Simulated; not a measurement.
# The self-interstitial B_i (4-fold void) in BP (F-43m) at charge +3, part 2 of 2

Aim: the structure, spin and electronic states of B_i (4-fold void) in BP (F-43m) with charge +3. The model is a cell of 54 host atoms with 1 B put in.

Plane-wave PAW DFT, r2SCAN; relaxation and single points of a defect supercell at fixed charge in a uniform background.

So far: The structure; Relaxing the atoms, r2SCAN.

**3. Levels and charges at this geometry**

Level of this step: plane-wave PAW DFT, r2SCAN; single point of a charged defect supercell on the structure relaxed with r2SCAN.

This run also reports how far each state near the gap is spread, and the spin density at the nuclei.

Contents of qp3_M2.point/input.yaml:

```yaml
crystal:
  checkpoint: "../qp3_M2.relax.run"
  host: checkpoint
total_charge: 3
basis:
  ecutwfc: 500
  xc_grid: 2
hamiltonian:
  xc: r2scan
kpoints:
  mp_grid: { grid: [2, 2, 2], shift: [0.5, 0.5, 0.5] }
magnetization:
  spin_polarized: true
  initial_magnetization: 2
  spin_locking: { lock_magnetization: hard }
scf:
  occupations: { method: fixed }
  max_iter: 100
output:
  forces: true
  eigenvalues: true
  charged_corrections:
    epsilon: 9.31
    static_epsilon: 9.42
    defect_position: [0.75, 0.083333, 0.75]
  eigenstates: { localisation: true }
  populations: true
  efg: {}
checkpoint:
  read: "../qp3_M2.relax.run"
  write: "../qp3_M2.point.run"
  compress: false
  write_wavefunctions: false
  write_every: 100000
```

Run with:

```sh
$ dft run input.yaml --threads 4 --pin off --max-ram 7536MiB --backend cpu --events-out ev --progress --plain --runs-dir out
```

Numbers of over 12 decimals in the logs are rounded to 6 here.

The log of the run:

```text
[...]
crystal.checkpoint: the structure is that of <dir>, a `relax` run, at its step 14: its result, under r2scan at a charge of 3 e; 55 atoms read, 0 with a starting moment; crystal.structure_sha256 for this input is
[...]
Crystal: 55 atoms, lattice volume = 630.197 Å³
Basis set: ecut = 500 eV, 16049 PW (Γ), exchange–correlation on 144×144×144 points (8 copies of the dense FFT grid, shifted against one another)
Bands: 164, of which v1, the nominal top of the filled ones, is band 108 counted from 1 (107 counted from 0)
Symmetry: 1 space group operations
[...]
k-points: 4 of 8 (time reversal used)
[...]
Stability of the state it starts from, as read at its close in the collinear treatment: not read, because the mixer in use, unlike msr1, does not test its closes by its own steps (another_mixer); its run was given moments
Starting moments: Σ|m| = 2 μB on 55 of 55 sites; this step starts from the density that it was given
[...]
SCF iter   1: F=—  HF=-24929.756822 eV  |F-HF|=—  |Δ(HF+E_count)|=         —  Δρ=3.83e-7 (↑3.82e-7 ↓3.83e-7)  dr2=3.54e-9  dr2_τ=1.28e-11  dr2_m=4.85e-11  M=2.000 μB ∫|m|=2.108 μB  β_m=1.20  ethr=5.20e-12  ⟨swp⟩=4.0  Hψ=3065  notcnv=0
[...]
SCF iter   2: F=-24929.756822 eV  HF=-24929.756822 eV  |F-HF|=9.13e-10  |Δ(HF+E_count)|=  9.17e-10  Δρ=2.93e-7 (↑2.93e-7 ↓2.87e-7)  dr2=2.04e-9  dr2_τ=7.01e-12  dr2_m=9.47e-12  M=2.000 μB ∫|m|=2.108 μB  ethr=1.64e-12  ⟨swp⟩=2.5  Hψ=2158  notcnv=0
SCF 1 converged in 2 iterations: F = -24929.756822 eV  dr2 = 2.04e-9
[...]
this state was not tested for a lower state beside it, because the mixer in use, unlike msr1, does not test its closes by its own steps (another_mixer; see scf.mixing.algorithm and scf.lower_state_search)
SCF converged after 2 iterations
Magnetization: 2.0000 μB (109.0000 up, 107.0000 down)
Absolute magnetization: 2.1110 μB (∫|ρ↑−ρ↓|, with the PAW one-centre terms)
[...]
Per-site moments (μB) at R_I (Å): [(0.019629, 0.802838), (0.011118, 0.805332), (0.018535, 0.804427), [... 52 left out ...]
Free energy (F): -24929.756822 eV
[...]
Internal energy: -24929.756822 eV  (E = F + TS)
E sigma→0 (E₀):  -24929.756822 eV
Fermi energy:    9.181061 (↑ 9.261397, ↓ 9.100726) eV
[...]
--- Forces (eV/Å), atoms counted from 1 ---
  atom   1  B     -0.00328668    -0.00169577     0.00513627
  atom   2  P      0.00765460     0.00638019    -0.00383685
  [... 2 atoms left out ...]
  atom   5  B     -0.00547592    -0.00633697     0.00603695
  [... 16 atoms left out ...]
  atom  22  P      0.00742927     0.01073326    -0.00233352
  [... 13 atoms left out ...]
  atom  36  P     -0.00129513    -0.00426631    -0.00925850
  atom  37  B     -0.00129059     0.00092657     0.00205972
  [... 2 atoms left out ...]
  atom  40  P      0.00779530    -0.00156259    -0.00151658
  atom  41  B     -0.00212467    -0.00160210    -0.00212848
  [... 5 atoms left out ...]
  atom  47  B      0.00550598    -0.00486698     0.00135847
  [... 4 atoms left out ...]
  atom  52  P      0.00794648     0.00209587    -0.00436061
  [... 1 atom left out ...]
  atom  54  P      0.00399562     0.00251235    -0.00518251
  atom  55  B     -0.01250057     0.01799911     0.00592457
  max |Σ_I F_I| component: 9.47e-4 eV/Å
--- PAW observables at the nuclei: V_zz in 10²¹ V/m², potentials from the cell's mean, atoms counted from 1 ---
  [... 8 lines on atoms farther from the defect left out ...]
  atom   5  B  V_zz =    +0.130066   η = 0.8951   by run symmetry: allowed
            electrostatic potential = -326.038489 V   contact ρ = 484.779272 e/Å³   contact ρ_s (e/Å³): all electrons +0.138759, valence +0.143977
  [... 32 lines on atoms farther from the defect left out ...]
  atom  22  P  V_zz =    -6.173550   η = 0.3071   by run symmetry: allowed
[...]
atom  36  P  V_zz =    -6.135166   η = 0.3168   by run symmetry: allowed
[...]
atom  37  B  V_zz =    -0.697646   η = 0.2571   by run symmetry: allowed
[...]
atom  40  P  V_zz =    +2.001371   η = 0.6380   by run symmetry: allowed
[...]
atom  41  B  V_zz =    -0.730591   η = 0.2974   by run symmetry: allowed
[...]
atom  47  B  V_zz =    -0.699709   η = 0.2825   by run symmetry: allowed
[...]
atom  52  P  V_zz =    +1.978404   η = 0.0701   by run symmetry: allowed
[...]
atom  54  P  V_zz =    +1.997659   η = 0.6323   by run symmetry: allowed
[...]
atom  55  B  V_zz =    -1.298820   η = 0.0575   by run symmetry: allowed
[...]
--- Charged-cell corrections in eV (Makov–Payne, q = +3.000 e, ε = 9.310 of the electrons, 9.420 with the ions) ---
[...]
E_corr1          = +2.344744  (monopole, q²α_M/2εL)
  F Makov-Payne    = n/a  (the rows are of the electrons' constant alone; dft place-levels tells what screens the charge)
[...]
--- Band table (eV; the first three rows and the last of 8) ---
[...]
[... further k-points left out ...]
--- Löwdin populations: 55 sites ---
  site symbol       q [e]    m [muB]
     0      B      3.6517     0.0314
     1      P      4.1891     0.0178
  [... 2 atoms left out ...]
     4      B      3.6573     0.0383
  [... 16 atoms left out ...]
    21      P      4.0609     0.0116
  [... 13 atoms left out ...]
    35      P      4.0619     0.0114
    36      B      3.5290     0.0179
  [... 2 atoms left out ...]
    39      P      4.1851     0.0479
    40      B      3.5291     0.0142
  [... 5 atoms left out ...]
    46      B      3.5277     0.0179
  [... 4 atoms left out ...]
    51      P      4.1865     0.0456
  [... 1 atom left out ...]
    53      P      4.1851     0.0474
    54      B      3.1449     0.6344
  spilling = 0.008702 (of n_electrons = 216.000000)
```

Elapsed: 46 s, on 4 threads of Arm Neoverse V2, shared host; peak memory 3 GiB.

States next to the filling edge at the first k-point, on the run's own zero (eigenstates.tsv). The participation number counts the atoms that a state is spread over, of 55; bands count from 0.

```
spin  band  energy (eV)  occupation  participation  largest share on  share
down   101        7.866        1.00           45.9               B35   0.03
down   102        7.916        1.00           47.7               P52   0.03
down   103        8.164        1.00           53.1               P44   0.03
down   104        8.239        1.00           50.7               B27   0.03
down   105        8.317        1.00           51.8               B33   0.03
down   106        9.101        1.00           52.4               B15   0.03
down   107        9.230        0.00           51.9               B15   0.03
down   108        9.883        0.00           10.3               B55   0.29
down   109       10.361        0.00           18.2               B55   0.16
down   110       10.919        0.00           32.4               P22   0.07
down   111       10.966        0.00           38.6               P24   0.08
  up   103        8.055        1.00           49.9               B55   0.05
  up   104        8.151        1.00           50.9               B15   0.03
  up   105        8.289        1.00           52.3               B33   0.03
  up   106        8.553        1.00           11.7               B55   0.27
  up   107        9.118        1.00           52.0               B55   0.03
  up   108        9.134        1.00           52.3               B27   0.03
  up   109        9.955        0.00           16.3               B55   0.17
  up   110       10.863        0.00           30.5               P22   0.08
  up   111       10.915        0.00           37.8               P24   0.09
  up   112       11.343        0.00           50.4               P28   0.03
  up   113       11.449        0.00           47.7               P22   0.03
```

Under r2SCAN at the first k-point of a 2×2×2 shifted mesh, the highest filled state is spin up, spread over 52 of 55 atoms, and the lowest empty one, 0.10 eV above it, is spin down, spread over 52 of 55 atoms.

Löwdin populations of the atoms near the centre, and their excess over far atoms of the same element, which can also hold differences between inequivalent host sites (the log counts sites from 0):

```
atom  distance from the centre (Å)  electrons  excess
 B55                          0.83      3.145  -0.505
 B47                          1.93      3.528  -0.122
 B37                          1.93      3.529  -0.121
 B41                          1.93      3.529  -0.121
  B5                          2.02      3.657   0.007
 P52                          2.30      4.187  -0.005
 P40                          2.31      4.185  -0.006
 P54                          2.31      4.185  -0.006
```

The largest moments in the atoms' spheres: B55 0.28, P40 0.03, P54 0.03, P52 0.02, B29 0.02, B19 0.02 μB.

Isotropic hyperfine couplings from the contact spin densities (Fermi contact term with core polarisation, no dipolar part), the largest:

```
atom  isotope  distance from the centre (Å)  contact spin density (e/Å³)  A (MHz)
 B55      11B                          0.83                        0.694     73.7
 P40      31P                          2.31                        0.429     57.6
 P54      31P                          2.31                        0.425     57.0
 P52      31P                          2.30                        0.423     56.8
  P6      31P                          3.93                        0.366     49.1
 P28      31P                          3.93                        0.124     16.7
 P32      31P                          3.93                        0.122     16.4
 P34      31P                          3.93                        0.115     15.4
  B5      11B                          2.02                        0.139     14.7
 P38      31P                          3.94                       0.0971     13.0
```

From the caveats of place-levels on the r2SCAN run of this state at a 2×2×2 shifted mesh, each cut to its opening words:

- charge +3 (2 μB): it parts from the run at its places by a charge that spreads by about 2 Å along one vector (1.4 Å or more is wide), by its potential at epsilon 9.31, taken for [...]
- charge +3 (2 μB): the far atoms show a dipole or second moment of the defect's charge, for which the correction takes or leaves out 0.238 eV: further moments aren't read, and [...]
- charge +3 (2 μB): its moments are held at its close (magnetization.spin_locking), by a field of 0.177 eV a Bohr magneton, and its energy and levels are of the state that this [...]
- charge +3 (2 μB): filled levels lie above empty ones at the fixed electron count
- charge +3 (2 μB): flagged: stability check not made

**4. Summary of results**

```json
{
 "charge": "+3",
 "total moment": "2.00 μB, locked in the input",
 "energy over the lowest state of this charge, uncorrected": "0.25 eV",
 "energy gained in the first finished relaxation of this state as set up": "2.25 eV, from the start as set up",
 "largest displacement from the places given at the start": "0.82 Å",
 "neighbours of B55": "B 1.85, B 1.85, B 1.85, P 2.00, P 2.00, P 2.00 Å",
 "highest filled state at the first k-point": "spin up, spread over 52 of 55 atoms",
 "lowest empty state at the first k-point": "0.10 eV above it, spin down, spread over 52 of 55 atoms"
}
```

In words: At charge +3 the cell relaxes by 2.25 eV from its start (a figure that depends in part on that start) in its first finished relaxation; after the last one (r2SCAN) atoms stand up to 0.82 Å from the places given at the start; at the first k-point the highest filled state is spread over 52 of 55 atoms and the lowest empty one lies 0.10 eV above it. place-levels (r2SCAN) holds charge +3 at 0 μB (lowest) and 2 μB (0.26 eV over the lowest), and puts (+3/+2) at 0.00 eV (with band filling) above the valence top, with a gap of 1.41 eV. Another run of this charge, with another spin or start, lies 0.25 eV lower under r2SCAN at a 2×2×2 shifted mesh, so this is not the ground state. The energy fell by 2.252 eV from the randomly displaced start; against the sites as typed, B55 ends farthest off, by 0.82 Å, once the mean shift is taken out. B55 ends 0.83 Å from where it was put, so the defect's name tells the start alone. Under r2SCAN the spin or a carrier reads as spread out; as far as it is, those hyperfine couplings shrink as the cell grows and aren't those of a centre alone. What this leaves open: r2SCAN makes the gap too small and tends to spread out bound carriers.

[Logs are printed without paths, hosts, clocks, repeated set-up lines and the standing remarks that a program may print on its own settings, such as how far it seeks lower states.]

[Hosts, paths, dates, database ids (printed as entryN), source tags and the programs' standing remarks are cut or masked in the printed files.]

[A defect's name tells the site on which it was built; relaxed atoms can leave that site.]

[For some hosts the program warned that the k-mesh of the response run may be too coarse for force constants and the static dielectric constant; such warnings are not shown here.]
